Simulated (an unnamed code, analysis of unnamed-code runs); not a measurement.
# Charge state 0 of V_Br (site 2) in Li6MgBr8 (Fm-3m)

How does the lattice of Li6MgBr8 (Fm-3m) respond to V_Br (site 2) at charge 0, and which states lie at the filling edge? The model is a cell of 60 host atoms with 1 Br taken out.

Program: the unnamed code. Level of theory: plane-wave PAW DFT, r2SCAN; relaxation and single points of a defect supercell. Results are calculated unless marked as measured.

**1. Set-up**

The cell holds 59 atoms: 24 Li, 4 Mg and 31 Br. Its edges and angles: a = 10.980 Å, b = 10.980 Å, c = 10.980 Å, α = 90.0°, β = 90.0°, γ = 90.0°. It derives from Li6MgBr8 (space group Fm-3m). Nearest the centre at fractional (0.250, 0.250, 0.750): Li2 at 2.74 Å, Li7 at 2.74 Å, Li13 at 2.74 Å, Li9 at 2.74 Å, Li21 at 2.74 Å, Li17 at 2.74 Å, Br54 at 3.88 Å, Br53 at 3.88 Å.

The host's dielectric constants go in as inputs: 3.52 for the electrons alone, 11.03 with the ions, from a response run on this crystal (DFPT, PBEsol) at that run's own cell.

The cell's shortest repeat is 11.0 Å.

The total moment is held at 1 μB.

**2. Relaxing the atoms, r2SCAN**

Each atom starts 0.08 Å or so off its site in a random direction: a symmetric start keeps its symmetry, and would miss off-centre moves and Jahn–Teller distortions. Forces are taken at the zone centre alone. The electron count is odd, so at least one spin is unpaired; this run locks the moment at 1 μB.

Input file q0_M1.relax_smeared/input.yaml:

```yaml
crystal:
  lattice:
    - [10.97961234, 0.0, 0.0]
    - [0.0, 10.97961234, 0.0]
    - [0.0, 0.0, 10.97961234]
  atoms:
    - { symbol: Li, position: [0.25, 0.0, 0.25] }
    - { symbol: Li, position: [0.25, 0.5, 0.75] }
    - { symbol: Li, position: [0.75, 0.0, 0.75] }
    - { symbol: Li, position: [0.75, 0.5, 0.25] }
    - { symbol: Li, position: [0.0, 0.25, 0.25] }
    - { symbol: Li, position: [0.0, 0.75, 0.75] }
    - { symbol: Li, position: [0.5, 0.25, 0.75] }
    - { symbol: Li, position: [0.5, 0.75, 0.25] }
    - { symbol: Li, position: [0.0, 0.25, 0.75] }
    - { symbol: Li, position: [0.0, 0.75, 0.25] }
    - { symbol: Li, position: [0.5, 0.25, 0.25] }
    - { symbol: Li, position: [0.5, 0.75, 0.75] }
    - { symbol: Li, position: [0.25, 0.0, 0.75] }
    - { symbol: Li, position: [0.25, 0.5, 0.25] }
    - { symbol: Li, position: [0.75, 0.0, 0.25] }
    - { symbol: Li, position: [0.75, 0.5, 0.75] }
    - { symbol: Li, position: [0.25, 0.25, 0.0] }
    - { symbol: Li, position: [0.25, 0.75, 0.5] }
    - { symbol: Li, position: [0.75, 0.25, 0.5] }
    - { symbol: Li, position: [0.75, 0.75, 0.0] }
    - { symbol: Li, position: [0.25, 0.25, 0.5] }
    - { symbol: Li, position: [0.25, 0.75, 0.0] }
    - { symbol: Li, position: [0.75, 0.25, 0.0] }
    - { symbol: Li, position: [0.75, 0.75, 0.5] }
    - { symbol: Mg, position: [0.0, 0.0, 0.0] }
    - { symbol: Mg, position: [0.0, 0.5, 0.5] }
    - { symbol: Mg, position: [0.5, 0.0, 0.5] }
    - { symbol: Mg, position: [0.5, 0.5, 0.0] }
    - { symbol: Br, position: [0.25, 0.25, 0.25] }
    - { symbol: Br, position: [0.25, 0.75, 0.75] }
    - { symbol: Br, position: [0.75, 0.25, 0.75] }
    - { symbol: Br, position: [0.75, 0.75, 0.25] }
    - { symbol: Br, position: [0.25, 0.25, 0.75] }
    - { symbol: Br, position: [0.25, 0.75, 0.25] }
    - { symbol: Br, position: [0.75, 0.25, 0.25] }
    - { symbol: Br, position: [0.75, 0.75, 0.75] }
    - { symbol: Br, position: [0.0, 0.24328835, 0.0] }
    - { symbol: Br, position: [0.0, 0.74328835, 0.5] }
    - { symbol: Br, position: [0.5, 0.24328835, 0.5] }
    - { symbol: Br, position: [0.5, 0.74328835, 0.0] }
    - { symbol: Br, position: [0.25671165, 0.0, 0.5] }
    - { symbol: Br, position: [0.25671165, 0.5, 0.0] }
    - { symbol: Br, position: [0.75671165, 0.0, 0.0] }
    - { symbol: Br, position: [0.75671165, 0.5, 0.5] }
    - { symbol: Br, position: [0.24328835, 0.0, 0.0] }
    - { symbol: Br, position: [0.24328835, 0.5, 0.5] }
    - { symbol: Br, position: [0.74328835, 0.0, 0.5] }
    - { symbol: Br, position: [0.74328835, 0.5, 0.0] }
    - { symbol: Br, position: [0.0, 0.0, 0.75671165] }
    - { symbol: Br, position: [0.0, 0.5, 0.25671165] }
    - { symbol: Br, position: [0.5, 0.0, 0.25671165] }
    - { symbol: Br, position: [0.5, 0.5, 0.75671165] }
    - { symbol: Br, position: [0.0, 0.0, 0.24328835] }
    - { symbol: Br, position: [0.0, 0.5, 0.74328835] }
    - { symbol: Br, position: [0.5, 0.0, 0.74328835] }
    - { symbol: Br, position: [0.5, 0.5, 0.24328835] }
    - { symbol: Br, position: [0.0, 0.25671165, 0.5] }
    - { symbol: Br, position: [0.0, 0.75671165, 0.0] }
    - { symbol: Br, position: [0.5, 0.25671165, 0.0] }
    - { symbol: Br, position: [0.5, 0.75671165, 0.5] }
  supercell: [1, 1, 1]
  defects: [{ vacancy: 32 }]
basis:
  ecutwfc: 500
  xc_grid: 2
hamiltonian:
  xc: r2scan
kpoints:
  mp_grid: { grid: [1, 1, 1] }
magnetization:
  spin_polarized: true
  initial_magnetization: 1
  spin_locking: { lock_magnetization: hard }
scf:
  occupations: { method: fermi_dirac, width: 0.01 }
  max_iter: 100
output:
  forces: true
  charged_corrections: { epsilon: 3.52, static_epsilon: 11.03 }
relax:
  f_tol: 0.01
  max_steps: 80
  random_displacement: { amplitude: 0.08, seed: 8 }
checkpoint:
  write: "../q0_M1.relax_smeared.run"
  compress: false
  write_wavefunctions: true
  write_every: 100000
```

The run is started by

```bash
$ dft run input.yaml --threads 4 --pin off --max-ram 7536MiB --backend cpu --events-out ev --progress --plain --runs-dir out
```

Numbers of over 12 decimals in the logs are rounded to 6 here.

Log:

```text
[... repeated set-up lines and file paths are left out, and long positions are rounded to six places ...]
Warning: This run holds its total moment fixed (magnetization.spin_locking.lock_magnetization: hard) and mixes its density by anderson or broyden (scf.mixing.algorithm, typed or taken by auto). [...]
Engine: dft, aarch64-unknown-linux-gnu
Pseudopotentials: kind: paw
Pseudopotential: Li, paw, valence charge 3, recommended cutoff 500 eV (meta_gga), Li.paw
Pseudopotential: Mg, paw, valence charge 10, recommended cutoff 500 eV (meta_gga), Mg.paw
Pseudopotential: Br, paw, valence charge 7, recommended cutoff 500 eV (meta_gga), Br.paw
Functional definition: r2SCAN
  parameter k0 = 0.174
  parameter k1 = 0.065
  parameter a1 = 4.9479
  exchange = r2scan_x(k0 = k0, k1 = k1, a1 = a1)
  correlation = r2scan_c
Crystal: 59 atoms, lattice volume = 1323.613 Å³
Basis set: ecut = 500 eV, 33401 PW (Γ), exchange–correlation on 162×162×162 points (8 copies of the dense FFT grid, shifted against one another)
Bands: 224, of which v1, the nominal top of the filled ones, is band 165 counted from 1 (164 counted from 0)
Symmetry: 1 space group operations
k-points: 1
Non-local potential: Li, projectors of the file, l = 0: 3, l = 1: 2, l = 2: 1
Non-local potential: Mg, projectors of the file, l = 0: 3, l = 1: 2, l = 2: 1
Non-local potential: Br, projectors of the file, l = 0: 2, l = 1: 2, l = 2: 2
PAW form: soft (Blöchl's): semilocal exchange-correlation on the pseudo side does not see the compensation charge
PAW frozen core: Mg, regenerated for the run's functional (the file was generated under x = pbe(κ = 0.804, μ = 0.219515), c = pbe(β = 0.066725))
PAW frozen core: Br, regenerated for the run's functional (the file was generated under x = pbe(κ = 0.804, μ = 0.219515), c = pbe(β = 0.066725))
PAW one-centre angular grid: Li, 302 points (default); XC on 327 of its mesh's 2665 points in the sphere
PAW one-centre angular grid: Mg, 302 points (default); XC on 224 Gauss nodes
PAW one-centre angular grid: Br, 302 points (default); XC on 160 Gauss nodes
Initial density: superposition of atomic densities (chi_scale 0.1, normalization cell, long waves kept (reshape's long-wave potential 0.19 eV rms))
Starting moments: Σ|m| = 1 μB on 59 of 59 sites
Initial wavefunctions: pseudopotential atomic-orbital guess
Functional: x = r2scan, c = r2scan; τ floored in thin density (d = 2e-4 eV/Å³)
SCF iter   1: F=—  HF=-99307.214613 eV  |F-HF|=—  |Δ(HF+E_count)|=         —  Δρ=1.89e-2 (↑1.73e-2 ↓1.89e-2)  dr2=1.89e1  dr2_τ=2.09e-2  dr2_m=4.00e-2  M=1.000 μB ∫|m|=1.009 μB  β_m=1.20  ethr=3.10e-3  ⟨swp⟩=7.0  Hψ=2040  notcnv=0  defer=90
preconditioner: auto → Resta (q_TF=auto, 2.163 Å⁻¹)  ε∞=3.2  [insulator: Δε(μ)=1.340 eV  Ē_g=9.327 eV  σ=0.010 eV  W_gap=1.00  n_scr=250 (ndim 8)  ℏωp=14.0 eV  f_vac=0.004  D(μ)=0.00/eV (n_scr^D=0)  ε∞_Penn≈3.2]
spin=Collinear: Resta preconditioning applied to the charge; magnetization (m = ρ↑ − ρ↓) channel mixes plain (no charge-response kernel on spin).
SCF iter   2: F=—  HF=-99307.305883 eV  |F-HF|=—  |Δ(HF+E_count)|=   9.13e-2  Δρ=1.22e-2 (↑1.22e-2 ↓1.18e-2)  dr2=8.12e0  dr2_τ=2.93e-2  dr2_m=1.01e-3  M=1.000 μB ∫|m|=1.078 μB  β_m=1.20  ethr=3.10e-3  ⟨swp⟩=3.0  Hψ=812  notcnv=0  defer=105  κ⁻¹=1.0e0(r=1)
SCF iter   3: F=—  HF=-99306.089497 eV  |F-HF|=—  |Δ(HF+E_count)|=    1.22e0  Δρ=3.64e-3 (↑2.92e-3 ↓3.64e-3)  dr2=6.49e-1  dr2_τ=8.35e-3  dr2_m=4.33e-3  M=1.000 μB ∫|m|=1.056 μB  β_m=1.20  ethr=2.47e-3  ⟨swp⟩=4.0  Hψ=800  notcnv=0  defer=101  κ⁻¹=1.7e-2(r=2)
SCF iter   4: F=—  HF=-99306.238718 eV  |F-HF|=—  |Δ(HF+E_count)|=   1.49e-1  Δρ=1.91e-3 (↑1.91e-3 ↓1.60e-3)  dr2=2.20e-1  dr2_τ=1.22e-3  dr2_m=2.18e-3  M=1.000 μB ∫|m|=1.049 μB  β_m=1.20  ethr=1.97e-4  ⟨swp⟩=3.0  Hψ=542  notcnv=0  defer=104  κ⁻¹=9.3e-3(r=3)
SCF iter   5: F=—  HF=-99306.282311 eV  |F-HF|=—  |Δ(HF+E_count)|=   4.36e-2  Δρ=5.61e-4 (↑5.61e-4 ↓4.69e-4)  dr2=1.85e-2  dr2_τ=1.09e-4  dr2_m=4.25e-4  M=1.000 μB ∫|m|=1.039 μB  β_m=1.20  ethr=6.68e-5  ⟨swp⟩=3.0  Hψ=778  notcnv=0  defer=104  κ⁻¹=1.9e-3(r=4)
SCF iter   6: F=—  HF=-99306.287109 eV  |F-HF|=—  |Δ(HF+E_count)|=   4.80e-3  Δρ=3.80e-4 (↑3.55e-4 ↓3.80e-4)  dr2=8.22e-3  dr2_τ=8.82e-5  dr2_m=9.06e-6  M=1.000 μB ∫|m|=1.037 μB  β_m=1.20  ethr=5.62e-6  ⟨swp⟩=4.0  Hψ=539  notcnv=0  defer=104  κ⁻¹=1.3e-4(r=5)
SCF iter   7: F=—  HF=-99306.289847 eV  |F-HF|=—  |Δ(HF+E_count)|=   2.74e-3  Δρ=1.29e-4 (↑1.29e-4 ↓1.06e-4)  dr2=1.05e-3  dr2_τ=7.73e-6  dr2_m=2.17e-5  M=1.000 μB ∫|m|=1.041 μB  β_m=1.20  ethr=2.50e-6  ⟨swp⟩=3.5  Hψ=623  notcnv=0  defer=104  κ⁻¹=4.4e-5(r=6)
SCF iter   8: F=—  HF=-99306.291922 eV  |F-HF|=—  |Δ(HF+E_count)|=   2.07e-3  Δρ=5.75e-5 (↑5.75e-5 ↓5.55e-5)  dr2=1.73e-4  dr2_τ=1.64e-6  dr2_m=9.20e-7  M=1.000 μB ∫|m|=1.039 μB  β_m=1.20  ethr=3.19e-7  ⟨swp⟩=2.5  Hψ=793  notcnv=0  defer=104  κ⁻¹=9.3e-6(r=7)
SCF iter   9: F=—  HF=-99306.291995 eV  |F-HF|=—  |Δ(HF+E_count)|=   7.33e-5  Δρ=3.73e-5 (↑3.55e-5 ↓3.73e-5)  dr2=6.74e-5  dr2_τ=5.82e-7  dr2_m=4.35e-7  M=1.000 μB ∫|m|=1.038 μB  β_m=1.20  ethr=5.25e-8  ⟨swp⟩=2.5  Hψ=530  notcnv=0  defer=104  κ⁻¹=2.3e-6(r=8)
SCF iter  10: F=—  HF=-99306.292043 eV  |F-HF|=—  |Δ(HF+E_count)|=   4.78e-5  Δρ=9.53e-6 (↑9.12e-6 ↓9.53e-6)  dr2=5.44e-6  dr2_τ=5.42e-8  dr2_m=1.77e-7  M=1.000 μB ∫|m|=1.038 μB  β_m=1.20  ethr=2.05e-8  ⟨swp⟩=2.0  Hψ=533  notcnv=0  defer=104  κ⁻¹=5.5e-7(r=8)
SCF iter  11: F=—  HF=-99306.292043 eV  |F-HF|=—  |Δ(HF+E_count)|=   2.10e-7  Δρ=6.14e-6 (↑6.14e-6 ↓5.83e-6)  dr2=1.83e-6  dr2_τ=2.23e-8  dr2_m=1.41e-8  M=1.000 μB ∫|m|=1.039 μB  β_m=1.20  ethr=7.60e-10  ⟨swp⟩=3.5  Hψ=1115  notcnv=0  κ⁻¹=2.5e-6(r=8)
SCF iter  12: F=-99306.292044 eV  HF=-99306.292044 eV  |F-HF|=2.17e-7  |Δ(HF+E_count)|=   1.53e-6  Δρ=2.85e-6 (↑2.68e-6 ↓2.85e-6)  dr2=3.40e-7  dr2_τ=4.50e-9  dr2_m=4.43e-9  M=1.000 μB ∫|m|=1.039 μB  ethr=5.55e-10  ⟨swp⟩=3.5  Hψ=1019  notcnv=0
SCF 1 converged in 12 iterations: F = -99306.292044 eV  dr2 = 3.40e-7
  greatest PAW one-centre occupation: 1.000 electrons in one spin orbital (limit 2), on the Mg atom at site 24 (counted from 0), in its partial waves of l = 0
relax step   1: F+E_penalty+E_count = -99306.29204433 eV  Δ(F+E_penalty+E_count) = +0.000e0 eV  max|allowed force component| = 5.380e-1 eV/Å  Δτ_max = 0.0000 Å  (12 SCF iters, dr2 threshold 2.50e-6 eV, accepted)
[... the SCF cycles and remarks between the steps are left out from here to the last step ...]
relax step   2: F+E_penalty+E_count = -99306.44248965 eV  Δ(F+E_penalty+E_count) = -1.504e-1 eV  max|allowed force component| = 3.428e-1 eV/Å  Δτ_max = 0.1939 Å  (9 SCF iters, dr2 threshold 1.81e-5 eV, accepted)
relax step   3: F+E_penalty+E_count = -99306.74788437 eV  Δ(F+E_penalty+E_count) = -3.054e-1 eV  max|allowed force component| = 1.410e-2 eV/Å  Δτ_max = 0.1414 Å  (9 SCF iters, dr2 threshold 7.34e-6 eV, accepted)
relax step   4: F+E_penalty+E_count = -99306.74788447 eV  Δ(F+E_penalty+E_count) = -9.767e-8 eV  max|allowed force component| = 1.394e-2 eV/Å  Δτ_max = 0.0000 Å  (4 SCF iters, accepted)
SCF iter   1: F=—  HF=-99306.745242 eV  |F-HF|=—  |Δ(HF+E_count)|=         —  Δρ=3.68e-4 (↑3.21e-4 ↓3.68e-4)  dr2=4.26e-3  dr2_τ=1.30e-3  dr2_m=1.77e-5  M=1.000 μB ∫|m|=1.039 μB  β_m=1.20  ethr=1.15e-5  ⟨swp⟩=6.0  Hψ=1248  notcnv=0  defer=108
SCF iter   2: F=—  HF=-99306.747353 eV  |F-HF|=—  |Δ(HF+E_count)|=   2.11e-3  Δρ=2.45e-4 (↑2.45e-4 ↓2.43e-4)  dr2=2.16e-3  dr2_τ=4.55e-5  dr2_m=1.53e-7  M=1.000 μB ∫|m|=1.039 μB  β_m=1.20  ethr=1.30e-6  ⟨swp⟩=2.0  Hψ=824  notcnv=0  defer=108  κ⁻¹=1.0e0(r=1)
SCF iter   3: F=—  HF=-99306.747635 eV  |F-HF|=—  |Δ(HF+E_count)|=   2.83e-4  Δρ=1.10e-4 (↑1.07e-4 ↓1.10e-4)  dr2=4.55e-4  dr2_τ=6.78e-6  dr2_m=3.67e-7  M=1.000 μB ∫|m|=1.039 μB  β_m=1.20  ethr=6.56e-7  ⟨swp⟩=2.0  Hψ=668  notcnv=0  defer=108  κ⁻¹=2.4e-1(r=2)
SCF iter   4: F=—  HF=-99306.747774 eV  |F-HF|=—  |Δ(HF+E_count)|=   1.39e-4  Δρ=2.52e-5 (↑2.38e-5 ↓2.52e-5)  dr2=3.29e-5  dr2_τ=6.85e-8  dr2_m=6.35e-8  M=1.000 μB ∫|m|=1.039 μB  β_m=1.20  ethr=1.38e-7  ⟨swp⟩=2.0  Hψ=669  notcnv=0  defer=108  κ⁻¹=4.4e-3(r=3)
SCF iter   5: F=—  HF=-99306.749339 eV  |F-HF|=—  |Δ(HF+E_count)|=   1.56e-3  Δρ=1.20e-5 (↑1.20e-5 ↓1.02e-5)  dr2=6.46e-6  dr2_τ=2.53e-8  dr2_m=6.54e-8  M=1.000 μB ∫|m|=1.039 μB  β_m=1.20  ethr=1.00e-8  ⟨swp⟩=2.0  Hψ=508  notcnv=0  defer=108  κ⁻¹=1.1e-3(r=4)
SCF iter   6: F=—  HF=-99306.749341 eV  |F-HF|=—  |Δ(HF+E_count)|=   1.43e-6  Δρ=5.41e-6 (↑4.22e-6 ↓5.41e-6)  dr2=9.05e-7  dr2_τ=1.88e-8  dr2_m=3.72e-8  M=1.000 μB ∫|m|=1.039 μB  β_m=1.20  ethr=1.96e-9  ⟨swp⟩=2.0  Hψ=636  notcnv=0  defer=108  κ⁻¹=4.1e-4(r=5)
SCF iter   7: F=—  HF=-99306.749341 eV  |F-HF|=—  |Δ(HF+E_count)|=   4.11e-7  Δρ=3.10e-6 (↑3.10e-6 ↓2.94e-6)  dr2=3.01e-7  dr2_τ=9.81e-9  dr2_m=1.95e-9  M=1.000 μB ∫|m|=1.039 μB  β_m=1.20  ethr=2.75e-10  ⟨swp⟩=2.0  Hψ=627  notcnv=0  defer=108  κ⁻¹=4.4e-5(r=6)
SCF iter   8: F=—  HF=-99306.749341 eV  |F-HF|=—  |Δ(HF+E_count)|=   2.92e-7  Δρ=1.10e-6 (↑1.10e-6 ↓1.04e-6)  dr2=3.56e-8  dr2_τ=7.00e-10  dr2_m=7.01e-10  M=1.000 μB ∫|m|=1.039 μB  β_m=1.20  ethr=3.04e-11  ⟨swp⟩=2.0  Hψ=1293  notcnv=0  κ⁻¹=1.0e-5(r=7)
SCF iter   9: F=-99306.749341 eV  HF=-99306.749341 eV  |F-HF|=5.15e-9  |Δ(HF+E_count)|=   4.54e-8  Δρ=4.85e-7 (↑4.63e-7 ↓4.85e-7)  dr2=5.56e-9  dr2_τ=4.94e-11  dr2_m=6.12e-11  M=1.000 μB ∫|m|=1.039 μB  ethr=1.08e-11  ⟨swp⟩=3.0  Hψ=1054  notcnv=0
SCF 5 converged in 9 iterations: F = -99306.749341 eV  dr2 = 5.56e-9
relax step   5: F+E_penalty+E_count = -99306.74934126 eV  Δ(F+E_penalty+E_count) = -1.457e-3 eV  max|allowed force component| = 3.217e-3 eV/Å  Δτ_max = 0.0225 Å  (9 SCF iters, accepted)
NSCF: frozen V_eff on 1 k-points
the band table was solved once a step of the walk had ended and its energy, with any forces and stress, was formed, with the checks that follow a solve (2378 applications of the Hamiltonian). They found nothing against the state; [...]
iter 1 solved again at ethr=1.80e-12 eV; its pass at ethr=3.10e-3 eV (dr2=5.93e-9 eV) is discarded
SCF iter   1: F=—  HF=-99306.749341 eV  |F-HF|=—  |Δ(HF+E_count)|=         —  Δρ=4.85e-7 (↑4.63e-7 ↓4.85e-7)  dr2=5.57e-9  dr2_τ=4.97e-11  dr2_m=6.14e-11  M=1.000 μB ∫|m|=1.039 μB  β_m=1.20  ethr=1.80e-12  ⟨swp⟩=2.0  Hψ=1511  notcnv=0
SCF iter   2: F=-99306.749341 eV  HF=-99306.749341 eV  |F-HF|=2.94e-9  |Δ(HF+E_count)|=   2.69e-9  Δρ=3.51e-7 (↑3.51e-7 ↓3.43e-7)  dr2=3.35e-9  dr2_τ=2.67e-11  dr2_m=1.72e-12  M=1.000 μB ∫|m|=1.039 μB  ethr=1.69e-12  ⟨swp⟩=2.0  Hψ=778  notcnv=0
SCF 6 converged in 2 iterations: F = -99306.749341 eV  dr2 = 3.35e-9
NSCF: frozen V_eff on 1 k-points
the band table was solved once a step of the walk had ended and its energy, with any forces and stress, was formed, with the checks that follow a solve (1721 applications of the Hamiltonian). They found nothing against the state; [...]
SCF converged after 2 iterations
Stability not checked: this state was not tested for a lower state beside it, because the mixer in use, unlike msr1, does not test its closes by its own steps (another_mixer; see scf.mixing.algorithm and scf.lower_state_search)
Magnetization: 1.0000 μB (165.0000 up, 164.0000 down)
Absolute magnetization: 1.0392 μB (∫|ρ↑−ρ↓|, with the PAW one-centre terms)
Spin contamination: 0.0009 ħ² per cell (⟨S²⟩ above its minimum at these occupations)
Per-site moments (μB) at R_I (Å): [(0.00161715, 1.128306), (0.022214, 1.125030), (0.00161526, 1.127698), [... 56 left out ...]
Free energy (F): -99306.749341 eV
Harris-Foulkes:  -99306.749341 eV  (|F-HF|=2.94e-9)
Internal energy: -99306.749341 eV  (E = F + TS)
E sigma→0 (E₀):  -99306.749341 eV
Fermi energy:    5.908727 (↑ 6.280981, ↓ 4.009645) eV
--- Per-component energies (eV) ---
  E_band       = -4384.568240
  E_kinetic    = 5004.577718
  E_local      = -17696.311802  (includes V_loc(G=0)·N_el)
  E_nonlocal   = 1754.492165
  E_hartree    = 5667.313891
  E_xc         = -8162.341650
  E_vxc        = -4103.987444  (∫ρ·V_xc dr)
  E_paw        = -72085.966746  (= ΣΔE_a)
  E_vpaw       = -890.144531  (= ΣTr[D̂ρ^β])
  E_aug_tail   = -0.002301  (compensation charges beyond the density's cutoff)
  E_vtau       = 212.180207  (kinetic-family band-sum trace: ∫τ·v_τ [+ j·A + Jᵃ·Aᵃ] dr)
  E_ewald      = -13783.501779
  E_core_change = -5.008838  (= ΣΔE_core)
  E_smearing   = -0.000000  (= −TS)
  E_closure    = -0.000000  (closes the sum)
  Σ components = -99306.749341   (vs F -99306.749341, Δ=0.00e0)
--- Forces (eV/Å), atoms counted from 1 ---
  atom   1  Li    -0.00075574     0.00023929    -0.00034011
  atom   2  Li    -0.00086269    -0.00016933     0.00014443
  [... 4 atoms left out ...]
  atom   7  Li    -0.00366279     0.00027741     0.00073528
  [... 1 atom left out ...]
  atom   9  Li    -0.00063341     0.00001553    -0.00059007
  [... 3 atoms left out ...]
  atom  13  Li    -0.00037038     0.00291379    -0.00014540
  [... 3 atoms left out ...]
  atom  17  Li    -0.00247239     0.00059635    -0.00200104
  [... 3 atoms left out ...]
  atom  21  Li    -0.00168555     0.00117405     0.00076009
  [... 22 atoms left out ...]
  atom  44  Br    -0.00044369     0.00117714     0.00019065
  [... 6 atoms left out ...]
  atom  51  Br    -0.00014006     0.00136456    -0.00118705
  [... 1 atom left out ...]
  atom  53  Br     0.00033052    -0.00067403     0.00022846
  atom  54  Br     0.00140679    -0.00039048     0.00006843
  [... 5 atoms left out ...]
  max |Σ_I F_I| component: 2.68e-2 eV/Å
--- Band table (eV) ---
  k-point 0 ↑: bands = ["-75.3968", "-75.3964", "-75.3960", "-75.3954", [... 216 left out ...] "11.0223", "11.0224", "11.1719", "11.1722"]
  k-point 0 ↓: bands = ["-75.3968", "-75.3964", "-75.3960", "-75.3954", [... 216 left out ...] "11.0270", "11.0270", "11.1772", "11.1775"]
--- Relaxed structure (5 steps of the walk, 5 accepted, 0 SCFs on fresh bases) ---
  F+E_penalty+E_count = -99306.74934126 eV   max|allowed force component| = 3.217e-3 eV/Å
  atoms:
    - { symbol: Li, position: [0.249160, 0.001520, 0.249708] }
    - { symbol: Li, position: [0.249189, 0.497445, 0.749593] }
    [... 4 atoms left out ...]
    - { symbol: Li, position: [0.497436, 0.250670, 0.749553] }
    [... 1 atom left out ...]
    - { symbol: Li, position: [0.002639, 0.250695, 0.749690] }
    [... 3 atoms left out ...]
    - { symbol: Li, position: [0.249118, 0.002611, 0.749636] }
    [... 3 atoms left out ...]
    - { symbol: Li, position: [0.249351, 0.250657, -0.002622] }
    [... 3 atoms left out ...]
    - { symbol: Li, position: [0.249170, 0.250665, 0.502535] }
    [... 22 atoms left out ...]
    - { symbol: Br, position: [0.243016, 0.002236, -0.001996] }
    [... 6 atoms left out ...]
    - { symbol: Br, position: [0.497591, 0.498949, 0.755832] }
    [... 1 atom left out ...]
    - { symbol: Br, position: [0.000724, 0.499102, 0.743523] }
    - { symbol: Br, position: [0.497443, 0.002351, 0.743533] }
    [... 5 atoms left out ...]
```

Run time: 3.1 min. Hardware: 4 threads of Arm Neoverse V1, shared host; peak memory 2.8 GiB.

Step by step:

| step | energy less that of the first step (eV) | largest force component (eV/Å) |
| --- | --- | --- |
| 1 | 0.0000 | 0.5380 |
| 2 | -0.1504 | 0.3428 |
| 3 | -0.4558 | 0.0141 |
| 4 | -0.4558 | 0.0139 |
| 5 | -0.4573 | 0.0032 |

The atoms that moved most (Å, from the sites as typed, ahead of the random displacement, the mean shift of all atoms taken out):

| atom | dx | dy | dz | length |
| --- | --- | --- | --- | --- |
| Li9 | 0.038 | 0.001 | 0.000 | 0.038 |
| Li2 | 0.000 | -0.035 | -0.001 | 0.035 |
| Li21 | -0.001 | 0.001 | 0.031 | 0.031 |
| Br54 | -0.020 | 0.019 | 0.006 | 0.028 |
| Br36 | 0.018 | 0.007 | -0.018 | 0.027 |
| Br58 | -0.019 | -0.005 | -0.019 | 0.027 |
| Br40 | -0.008 | 0.018 | 0.018 | 0.027 |
| Br44 | 0.006 | 0.018 | -0.019 | 0.026 |

The largest force component ends at 0.0032 eV/Å, within the tolerance of 0.01 eV/Å. The energy fell by 0.46 eV, counted from the randomly displaced start.

The atoms nearest to the centre after the run:

| atom | distance (Å) |
| --- | --- |
| Li9 | 2.716 |
| Li17 | 2.716 |
| Li13 | 2.716 |
| Li7 | 2.717 |
| Li2 | 2.717 |
| Li21 | 2.717 |
| Br54 | 3.844 |
| Br58 | 3.848 |
| Br44 | 3.850 |
| Br38 | 3.854 |
| Br40 | 3.854 |
| Br51 | 3.856 |
| Br48 | 3.859 |
| Br41 | 3.860 |
| Br36 | 3.860 |
| Br45 | 3.865 |

(Part 1 of 2 ends here.)

[Logs are printed without paths, hosts, clocks, repeated set-up lines and the standing remarks that a program may print on its own settings, such as how far it seeks lower states.]

[Hosts, paths, dates, database ids (printed as entryN), source tags and the programs' standing remarks are cut or masked in the printed files.]

[A defect's name tells the site on which it was built; relaxed atoms can leave that site.]

[For some hosts the program warned that the k-mesh of the response run may be too coarse for force constants and the static dielectric constant; such warnings are not shown here.]
